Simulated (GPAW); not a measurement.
Planning a run of GPAW 26.7.0 on LiH (Fm-3m). The input:

```python
import json
import numpy as np
from gpaw.mpi import world
from gpaw.response.g0w0 import G0W0

gw = G0W0('full.gpw',
    filename='gw',
    kpts=[0, 24],
    bands=(0, 3),
    ecut=140,
    nbands=63,
    integrate_gamma='1BZ',
    ppa=True)
gw.calculate()
res = {mode: {k: v for k, v in r.items() if k != 'sigma_eskwn'}
       for mode, r in gw.all_results.items()}

if world.rank == 0:
    with open('result.json', 'w') as f:
        json.dump(res, f, default=lambda x: x.tolist())
```

The database entry behind the starting cell differs from later determinations by our own check (the deuteride, about 0.2 % short), so it need not match the best structure at ambient conditions.

```sh
mpirun -n 4 gpaw python run.py
```

The stored states that it reads are on a 8×8×8 mesh. Symmetry: Fm-3m, No. 225, cubic system. Conventional cell: a = 4.074 Å, b = 4.074 Å, c = 4.074 Å, α = 90.00°, β = 90.00°, γ = 90.00°. Li has 6 H at 2.04 Å nearest. H has 6 Li at 2.04 Å nearest. Farther neighbours are not listed.

**Question.** How long will it take on 4 MPI ranks of Arm Neoverse V2, shared host, and how much memory?

It took 8.5 min; on shared hardware allow 4.3 min to 17 min. Peak host memory was 0.89 GiB.

The screening grows as filled bands × empty bands × pairs of k points, times the square of the screening basis for the matrix.

[Paths, hosts, dates, memory and timing lines, banners, echoed tables and standing remarks are left out of the program output.]

[Logs are printed without paths, hosts, clocks, repeated set-up lines and the standing remarks that a program may print on its own settings, such as how far it seeks lower states.]

[Runs of the session that timed out or met a known fault of the program may be left out.]

[Hosts, paths, dates, database ids (printed as entryN), source tags and the programs' standing remarks are cut or masked in the printed files.]
